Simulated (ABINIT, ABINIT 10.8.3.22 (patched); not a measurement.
# LiHF2 (C2/m): one start, several treatments of the self-energy

How much does the gap of LiHF2 (C2/m) depend on the approximation to the self-energy?

Calculated with ABINIT 10.8.3.22 (patched build); PBEsol and many-body steps on it, plane waves.

### 1. Set-up

It takes space group C2/m (No. 12, monoclinic). Conventional cell: a = 5.095 Å, b = 3.070 Å, c = 4.903 Å, α = 90.00°, β = 121.02°, γ = 90.00°. Nearest to Li lie 6 F at 2.00 to 2.04 Å. Nearest to H lie 2 F at 1.14 Å. Nearest to F lie 1 H at 1.14 Å and 3 Li at 2.00 to 2.04 Å. Farther neighbours and most contacts between anions are not listed.

Structure file:

```cif
data_structure
_symmetry_space_group_name_H-M 'P 1'
_symmetry_Int_Tables_number 1
_cell_length_a 2.9742
_cell_length_b 2.9742
_cell_length_c 4.9029
_cell_angle_alpha 116.197
_cell_angle_beta 116.197
_cell_angle_gamma 62.139
_cell_volume 32.86
loop_
_atom_site_label
_atom_site_type_symbol
_atom_site_fract_x
_atom_site_fract_y
_atom_site_fract_z
_atom_site_occupancy
Li1 Li 0.00000 0.00000 0.00000 1
H2 H 0.00000 0.00000 0.50000 1
F3 F 0.20980 0.20980 0.75070 1
F4 F 0.79020 0.79020 0.24930 1
```

The cell and positions are those that the Materials Project relaxed with its own functionals (PBE, PBE+U or r2SCAN), kept fixed.

### 2. Empty states on the mesh, 4×4×2 mesh, 37 bands

This step: ABINIT 10.8.3.22 (patched build); DFT, PBEsol, plane waves, norm-conserving pseudopotentials.

The sums over transitions need many empty states on a uniform mesh; this step solves for them.

The input, run.abi:

```
acell 3*1.0 Angstrom
rprim 
  2.547496000000 -1.534899000000 0.000000000000
  2.547496000000 1.534899000000 0.000000000000
  -2.526944000000 -0.000000000000 4.201520000000
ntypat 3
znucl 3 1 9
natom 4
typat 1 2 3 3
xred 
  0.000000000000 0.000000000000 0.000000000000
  0.000000000000 0.000000000000 0.500000000000
  0.209803000000 0.209803000000 0.750702000000
  0.790197000000 0.790197000000 0.249298000000
pp_dirpath "pseudos"
pseudos "Li.upf, H.upf, F.upf"
ecut 36
ngkpt 4 4 2
nshiftk 1
shiftk 0 0 0
kptopt 1
chksymbreak 0
iscf -2
irdden 1
istwfk *1
nband 37
nbdbuf 4
tolwfr 1e-09
nstep 60
prtvol 0
indata_prefix "in"
outdata_prefix "out"
tmpdata_prefix "tmp"
```

The run is started by

```bash
$ abinit run.abi > log
```

Numbers of over 12 decimals in the logs are rounded to 6 here.

What it wrote:

```text
.Version 10.8.3.22 of ABINIT. v10.8.2 released Aug 2026.

 Symmetries : space group C2/m (# 12); Bravais mC (1-face-center monocl.)
[... echo of the input left out ...]
== DATASET  1 ==================================================================
-   mpi_nproc: 1, omp_nthreads: -1 (-1 if OMP is not activated)

--- !DatasetInfo
iteration_state: {dtset: 1, }
dimensions: {natom: 4, nkpt: 14, mband: 37, nsppol: 1, nspinor: 1, nspden: 1, mpw: 2327, }
cutoff_energies: {ecut:  36.0, pawecutdg:  -1.0, }
[...]
0.83642    0.85245    0.92495    0.94834    0.94847    0.99702    1.04828    1.09624
   1.16534    1.19406    1.24794    1.27851    1.42398    1.42780    1.55149    1.55361
   1.62304    1.70818    1.78496    1.88404    1.94604
 prteigrs : prtvol=0 or 1, do not print more k-points.

== END DATASET(S) ==============================================================
================================================================================

 -outvars: echo values of variables after computation  --------
            nband          37
             nkpt          14
          spgroup          12
 [... the other variables as echoed above ...]

 Calculation completed.
```

Run time: 13 s. Hardware: 1 MPI rank of Arm Neoverse V2, shared host; peak memory 0.08 GiB.

This step gave:

```yaml
gap: 8.408 eV
k_of_the_valence_top: 0, 0, 0.5
k_of_the_conduction_bottom: 0, 0, 0
least_direct_gap: 8.531 eV
k_points_computed: 14
lowest_point_of_the_top_converged_band_above_the_valence_top: 46.34 eV
```

On this mesh the gap is 8.408 eV.

The density comes from a self-consistent run that is not shown.

### 3. Screening, 4×4×2 mesh, 33 bands, screening to 122.5 eV

The RPA dielectric matrix is built and inverted for each q.

This step: RPA screening on PBEsol, plane waves, norm-conserving pseudopotentials.

run.abi: that of step 2 with these lines changed.

```diff
@@ -22,10 +22,11 @@
 chksymbreak 0
-iscf -2
-irdden 1
 istwfk *1
-nband 37
-nbdbuf 4
-tolwfr 1e-09
-nstep 60
-prtvol 0
+occopt 1
+irdwfk 1
+optdriver 3
+nband 33
+ecuteps 4.5
+inclvkb 2
+awtr 1
+symchi 1
 indata_prefix "in"
```

The run is started by

```bash
$ abinit run.abi > log
```

What it wrote:

```text
.Version 10.8.3.22 of ABINIT. v10.8.2 released Aug 2026.

 Symmetries : space group C2/m (# 12); Bravais mC (1-face-center monocl.)
[... echo of the input left out ...]
== DATASET  1 ==================================================================
-   mpi_nproc: 1, omp_nthreads: -1 (-1 if OMP is not activated)

--- !DatasetInfo
iteration_state: {dtset: 1, }
dimensions: {natom: 4, nkpt: 14, mband: 33, nsppol: 1, nspinor: 1, nspden: 1, mpw: 2327, }
cutoff_energies: {ecut:  36.0, pawecutdg:  -1.0, }
electrons: {nelect:   1.80000000E+01, charge:   0.00000000E+00, occopt:   1.00000000E+00, tsmear:   1.00000000E-02, }

 SCREENING: Calculation of the susceptibility and dielectric matrices

 Based on a program developped by R.W. Godby, V. Olevano, G. Onida, and L. Reining.
 Incorporated in ABINIT by V. Olevano, G.-M. Rignanese, and M. Torrent.
.Using double precision arithmetic ; gwpc =  8

[... cell and pseudopotentials left out ...]
--------------------------------------------------------------------------------

 ==== K-mesh for the wavefunctions ====
 Number of points in the irreducible wedge :    14
[... list of points left out ...]
 Together with  4 symmetry operations and time-reversal symmetry
 yields    32 points in the full Brillouin Zone.

 ==== Q-mesh for the screening function ====
 Number of points in the irreducible wedge :    14
[... list of points left out ...]
 Together with  4 symmetry operations and time-reversal symmetry
 yields    32 points in the full Brillouin Zone.

 setmesh: FFT mesh size selected  =    20x   20x   30
          total number of points  =        12000

 vcoul_init : cutoff-mode = AUXILIARY_FUNCTION
 q-points for optical limit:   1
     1)      0.000010    0.000020    0.000030

- screening: taking advantage of time-reversal symmetry
- Maximum band index for partially occupied states nbvw = 9
- Remaining bands to be divided among processors   nbcw = 24
- Number of bands treated by each node ~24

 Number of electrons calculated from density =   18.0000; Expected =   18.0000
 average of density, n =  0.081179
 r_s =    1.4327
 omega_plasma =   27.4839 [eV]

 calculating chi0 at frequencies [eV] :
  1    0.000000E+00    0.000000E+00
  2    0.000000E+00    2.748392E+01

--------------------------------------------------------------------------------
  q-point number  1        q = ( 0.000000, 0.000000, 0.000000) [r.l.u.]
--------------------------------------------------------------------------------
[... chi0 elements left out ...]
 For q-point:  0.000010 0.000020 0.000030
  dielectric constant =   2.0545
  dielectric constant without local fields =   2.1514

  Average fulfillment of the sum rule on Im[epsilon] for q-point    1 :     33.03  [%]
[... wings left out ...]
  q-point number  2        q = ( 0.250000, 0.000000, 0.000000) [r.l.u.]
--------------------------------------------------------------------------------
[... chi0 elements left out ...]
  Average fulfillment of the sum rule on Im[epsilon] for q-point    2 :     46.47  [%]

 [... 12 further q-points ...]
```

The job ended after 12 s (1 MPI rank; peak memory 0.18 GiB).

Numbers from this step:

```yaml
eps_infinity_with_local_fields_on_this_mesh_along_the_program_s_q_direction: 2.054
the_same_without_local_fields: 2.151
plasma_frequency: 27.48 eV
plane_waves_in_the_screening_matrix: 105
```

Local fields lower ε∞ by 5 %. On a Γ-centred mesh this coarse the value itself is usually too large, while a short band sum pulls it down.

### 4. G0W0, Godby-Needs plasmon pole

The self-energy is evaluated for the states that the input lists, and the levels follow from it, in one-shot runs by the linearised quasiparticle equation.

This step: G0W0 on PBEsol, plane waves, norm-conserving pseudopotentials.

run.abi: that of step 3 with these lines changed.

```diff
@@ -25,8 +25,17 @@
 irdwfk 1
-optdriver 3
+optdriver 4
 nband 33
+gwcalctyp 0
+ecutsigx 36
+symsigma 1
+nkptgw 2
+kptgw 
+  0.0000000000 0.0000000000 0.5000000000
+  0.0000000000 0.0000000000 0.0000000000
+bdgw 
+  8 11
+  8 11
 ecuteps 4.5
-inclvkb 2
-awtr 1
-symchi 1
+irdscr 1
+ppmodel 1
 indata_prefix "in"
```

The run is started by

```bash
$ abinit run.abi > log
```

What it wrote:

```text
.Version 10.8.3.22 of ABINIT. v10.8.2 released Aug 2026.

 Symmetries : space group C2/m (# 12); Bravais mC (1-face-center monocl.)
[... echo of the input left out ...]
== DATASET  1 ==================================================================
-   mpi_nproc: 1, omp_nthreads: -1 (-1 if OMP is not activated)

--- !DatasetInfo
iteration_state: {dtset: 1, }
dimensions: {natom: 4, nkpt: 14, mband: 33, nsppol: 1, nspinor: 1, nspden: 1, mpw: 2327, }
cutoff_energies: {ecut:  36.0, pawecutdg:  -1.0, }
electrons: {nelect:   1.80000000E+01, charge:   0.00000000E+00, occopt:   1.00000000E+00, tsmear:   1.00000000E-02, }

 SIGMA: Calculation of the GW corrections

 Based on a program developped by R.W. Godby, V. Olevano, G. Onida, and L. Reining.
 Incorporated in ABINIT by V. Olevano, G.-M. Rignanese, and M. Torrent.
.Using double precision arithmetic ; gwpc =  8

[... cell and pseudopotentials left out ...]
--------------------------------------------------------------------------------

 ==== K-mesh for the wavefunctions ====
 Number of points in the irreducible wedge :    14
[... list of points left out ...]
 Together with  4 symmetry operations and time-reversal symmetry
 yields    32 points in the full Brillouin Zone.

 ==== Q-mesh for screening function ====
 Number of points in the irreducible wedge :    14
[... list of points left out ...]
 Together with  4 symmetry operations and time-reversal symmetry
 yields    32 points in the full Brillouin Zone.

 vcoul_init : cutoff-mode = AUXILIARY_FUNCTION
 q-points for optical limit:   1
     1)      0.000010    0.000020    0.000030
 setmesh: FFT mesh size selected  =    27x   27x   45
          total number of points  =        32805

 Number of electrons calculated from density =   18.0000; Expected =   18.0000
 average of density, n =  0.081179
 r_s =    1.4327
 omega_plasma =   27.4839 [eV]

 === KS Band Gaps ===
  >>>> For spin  1
   Minimum direct gap =   8.5313 [eV], located at k-point      :   0.0000  0.0000  0.0000
   Fundamental gap    =   8.4081 [eV], Top of valence bands at :   0.0000  0.0000  0.5000
                                       Bottom of conduction at :   0.0000  0.0000  0.0000
 SIGMA fundamental parameters:
 PLASMON POLE MODEL  1
 number of plane-waves for SigmaX                 2327
 number of plane-waves for SigmaC and W            105
 number of plane-waves for wavefunctions          2327
 number of bands                                    33
 number of independent spin polarizations            1
 number of spinorial components                      1
 number of k-points in IBZ                          14
 number of q-points in IBZ                          14
 number of symmetry operations                       4
 number of k-points in BZ                           32
 number of q-points in BZ                           32
 number of frequencies for dSigma/dE                 9
 frequency step for dSigma/dE [eV]                0.25
 number of omega for Sigma on real axis              0
 max omega for Sigma on real axis  [eV]           0.00
 zcut for avoiding poles [eV]                     0.10

 EPSILON^-1 parameters (SCR file):
 dimension of the eps^-1 matrix on file            105
 dimension of the eps^-1 matrix used               105
 number of plane-waves for wavefunctions          2327
 number of bands                                    33
 number of q-points in IBZ                          14
 number of frequencies                               2
 number of real frequencies                          1
 number of imag frequencies                          1

 matrix elements of self-energy operator (all in [eV])

 Perturbative Calculation

--- !SelfEnergy_ee
iteration_state: {dtset: 1, }
kpoint     : [   0.000,    0.000,    0.500, ]
spin       : 1
KS_gap     :    9.591
QP_gap     :   14.043
Delta_QP_KS:    4.452
data: !SigmaeeData |
     Band     E0 <VxcDFT>   SigX SigC(E0)      Z dSigC/dE  Sig(E)    E-E0       E
        8  -2.711 -22.449 -30.373   4.952   0.832  -0.202 -24.922  -2.472  -5.184
        9  -2.601 -22.716 -30.636   4.979   0.832  -0.203 -25.162  -2.446  -5.046
       10   6.990 -10.436  -5.691  -2.507   0.897  -0.115  -8.429   2.007   8.997
       11   9.683 -11.936  -6.668  -2.669   0.890  -0.123  -9.622   2.314  11.997

--- !SelfEnergy_ee
iteration_state: {dtset: 1, }
kpoint     : [   0.000,    0.000,    0.000, ]
spin       : 1
KS_gap     :    8.531
QP_gap     :   12.587
Delta_QP_KS:    4.056
data: !SigmaeeData |
     Band     E0 <VxcDFT>   SigX SigC(E0)      Z dSigC/dE  Sig(E)    E-E0       E
        8  -2.809 -22.503 -30.483   4.979   0.831  -0.203 -24.997  -2.494  -5.303
        9  -2.724 -23.300 -30.563   4.668   0.836  -0.197 -25.469  -2.169  -4.892
       10   5.807 -10.780  -6.129  -2.550   0.898  -0.113  -8.893   1.887   7.695
       11  10.146  -8.563  -3.435  -2.800   0.903  -0.108  -6.462   2.101  12.247

== END DATASET(S) ==============================================================
================================================================================

 -outvars: echo values of variables after computation  --------
           etotal      0.0000000000E+00
            nband          33
             nkpt          14
          spgroup          12
 [... the other variables as echoed above ...]

 Calculation completed.
```

Elapsed: 3.7 s, on 1 MPI rank; peak memory 0.19 GiB.

Numbers from this step:

```
G0W0 gap on the points computed              : 12.59 eV
starting gap on the mesh                     : 8.408 eV
k of the valence top                         : 0, 0, 0
k of the conduction bottom                   : 0, 0, 0
Z at the valence top                         : 0.836
Z at the conduction bottom                   : 0.898
least direct G0W0 gap on the computed points : 12.59 eV
```

The gap on the mesh goes from 8.41 eV to 12.59 eV, a correction of +4.18 eV.

### 5. G0W0, Hybertsen-Louie plasmon pole

run.abi: that of step 4 with these lines changed.

```diff
@@ -39,3 +39,3 @@
 irdscr 1
-ppmodel 1
+ppmodel 2
 indata_prefix "in"
```

The run is started by

```bash
$ abinit run.abi > log
```

What it wrote:

```text
.Version 10.8.3.22 of ABINIT. v10.8.2 released Aug 2026.

 Symmetries : space group C2/m (# 12); Bravais mC (1-face-center monocl.)
[... echo of the input left out ...]
== DATASET  1 ==================================================================
-   mpi_nproc: 1, omp_nthreads: -1 (-1 if OMP is not activated)

--- !DatasetInfo
iteration_state: {dtset: 1, }
dimensions: {natom: 4, nkpt: 14, mband: 33, nsppol: 1, nspinor: 1, nspden: 1, mpw: 2327, }
cutoff_energies: {ecut:  36.0, pawecutdg:  -1.0, }
electrons: {nelect:   1.80000000E+01, charge:   0.00000000E+00, occopt:   1.00000000E+00, tsmear:   1.00000000E-02, }

 SIGMA: Calculation of the GW corrections

 Based on a program developped by R.W. Godby, V. Olevano, G. Onida, and L. Reining.
 Incorporated in ABINIT by V. Olevano, G.-M. Rignanese, and M. Torrent.
.Using double precision arithmetic ; gwpc =  8

[... cell and pseudopotentials left out ...]
--------------------------------------------------------------------------------

 ==== K-mesh for the wavefunctions ====
 Number of points in the irreducible wedge :    14
[... list of points left out ...]
 Together with  4 symmetry operations and time-reversal symmetry
 yields    32 points in the full Brillouin Zone.

 ==== Q-mesh for screening function ====
 Number of points in the irreducible wedge :    14
[... list of points left out ...]
 Together with  4 symmetry operations and time-reversal symmetry
 yields    32 points in the full Brillouin Zone.

 vcoul_init : cutoff-mode = AUXILIARY_FUNCTION
 q-points for optical limit:   1
     1)      0.000010    0.000020    0.000030
 setmesh: FFT mesh size selected  =    27x   27x   45
          total number of points  =        32805

 Number of electrons calculated from density =   18.0000; Expected =   18.0000
[...]
number of omega for Sigma on real axis              0
 max omega for Sigma on real axis  [eV]           0.00
 zcut for avoiding poles [eV]                     0.10

 EPSILON^-1 parameters (SCR file):
 dimension of the eps^-1 matrix on file            105
 dimension of the eps^-1 matrix used               105
 number of plane-waves for wavefunctions          2327
 number of bands                                    33
 number of q-points in IBZ                          14
 number of frequencies                               2
 number of real frequencies                          1
 number of imag frequencies                          1

 matrix elements of self-energy operator (all in [eV])

 Perturbative Calculation

--- !SelfEnergy_ee
iteration_state: {dtset: 1, }
kpoint     : [   0.000,    0.000,    0.500, ]
spin       : 1
KS_gap     :    9.591
QP_gap     :   14.668
Delta_QP_KS:    5.077
data: !SigmaeeData |
     Band     E0 <VxcDFT>   SigX SigC(E0)      Z dSigC/dE  Sig(E)    E-E0       E
        8  -2.711 -22.449 -30.373   4.372   0.897  -0.115 -25.634  -3.185  -5.896
        9  -2.601 -22.716 -30.636   4.399   0.896  -0.116 -25.872  -3.156  -5.757
       10   6.990 -10.436  -5.691  -2.678   0.930  -0.076  -8.515   1.920   8.911
[...]
--- !SelfEnergy_ee
iteration_state: {dtset: 1, }
kpoint     : [   0.000,    0.000,    0.000, ]
spin       : 1
KS_gap     :    8.531
QP_gap     :   13.047
Delta_QP_KS:    4.516
data: !SigmaeeData |
     Band     E0 <VxcDFT>   SigX SigC(E0)      Z dSigC/dE  Sig(E)    E-E0       E
[...]
10   5.807 -10.780  -6.129  -2.754   0.930  -0.076  -9.017   1.764   7.571
       11  10.146  -8.563  -3.435  -2.928   0.933  -0.071  -6.509   2.053  12.200

== END DATASET(S) ==============================================================
================================================================================

 -outvars: echo values of variables after computation  --------
           etotal      0.0000000000E+00
            nband          33
             nkpt          14
          spgroup          12
 [... the other variables as echoed above ...]

 Calculation completed.
```

Run time: 3.7 s. Hardware: 1 MPI rank; peak memory 0.19 GiB.

Numbers from this step:

* G0W0 gap on the points computed: 13.05 eV
* starting gap on the mesh: 8.408 eV
* k of the valence top: 0, 0, 0
* k of the conduction bottom: 0, 0, 0
* Z at the valence top: 0.899
* Z at the conduction bottom: 0.93
* least direct G0W0 gap on the computed points: 13.05 eV

Against G0W0 in ABINIT (4×4×2 mesh, 33 bands, screening to 122.5 eV, Godby-Needs plasmon pole), the gap moves by +0.460 eV.

### 6. G0W0, von der Linden-Horsch plasmon pole

run.abi: that of step 5 with these lines changed.

```diff
@@ -39,3 +39,3 @@
 irdscr 1
-ppmodel 2
+ppmodel 3
 indata_prefix "in"
```

The run is started by

```bash
$ abinit run.abi > log
```

What it wrote:

```text
.Version 10.8.3.22 of ABINIT. v10.8.2 released Aug 2026.

 Symmetries : space group C2/m (# 12); Bravais mC (1-face-center monocl.)
[... echo of the input left out ...]
== DATASET  1 ==================================================================
-   mpi_nproc: 1, omp_nthreads: -1 (-1 if OMP is not activated)

--- !DatasetInfo
iteration_state: {dtset: 1, }
dimensions: {natom: 4, nkpt: 14, mband: 33, nsppol: 1, nspinor: 1, nspden: 1, mpw: 2327, }
cutoff_energies: {ecut:  36.0, pawecutdg:  -1.0, }
[...]
Band     E0 <VxcDFT>   SigX SigC(E0)      Z dSigC/dE  Sig(E)    E-E0       E
[...]
10   5.807 -10.780  -6.129  -2.687   0.940  -0.063  -8.934   1.847   7.654
       11  10.146  -8.563  -3.435  -2.956   0.946  -0.058  -6.509   2.054  12.200

== END DATASET(S) ==============================================================
================================================================================

 -outvars: echo values of variables after computation  --------
           etotal      0.0000000000E+00
            nband          33
             nkpt          14
          spgroup          12
 [... the other variables as echoed above ...]

 Calculation completed.
```

Run time: 2.7 s. Hardware: 1 MPI rank; peak memory 0.19 GiB.

Numbers from this step:

| Item | Value |
| --- | --- |
| G0W0 gap on the points computed | 12.74 eV |
| starting gap on the mesh | 8.408 eV |
| k of the valence top | 0, 0, 0 |
| k of the conduction bottom | 0, 0, 0 |
| least direct G0W0 gap on the computed points | 12.74 eV |

Against G0W0 in ABINIT (4×4×2 mesh, 33 bands, screening to 122.5 eV, Godby-Needs plasmon pole), the gap moves by +0.157 eV.

(Continued in part 2 of 3.)

[Paths, hosts, dates, memory and timing lines, banners, echoed tables and standing remarks are left out of the program output.]

[Logs are printed without paths, hosts, clocks, repeated set-up lines and the standing remarks that a program may print on its own settings, such as how far it seeks lower states.]

[Runs of the session that timed out or met a known fault of the program may be left out.]

[Hosts, paths, dates, database ids (printed as entryN), source tags and the programs' standing remarks are cut or masked in the printed files.]

[G0W0 gaps are taken among the corrected bands and points alone; a level outside them can change the order at an edge.]

[Where the unnamed code stands beside ABINIT at settings called matched, ABINIT's density can come from a denser mesh and the files from another edition; pairs whose starting gaps differed by over 0.03 eV were left out, so agreement reads better than it is.]
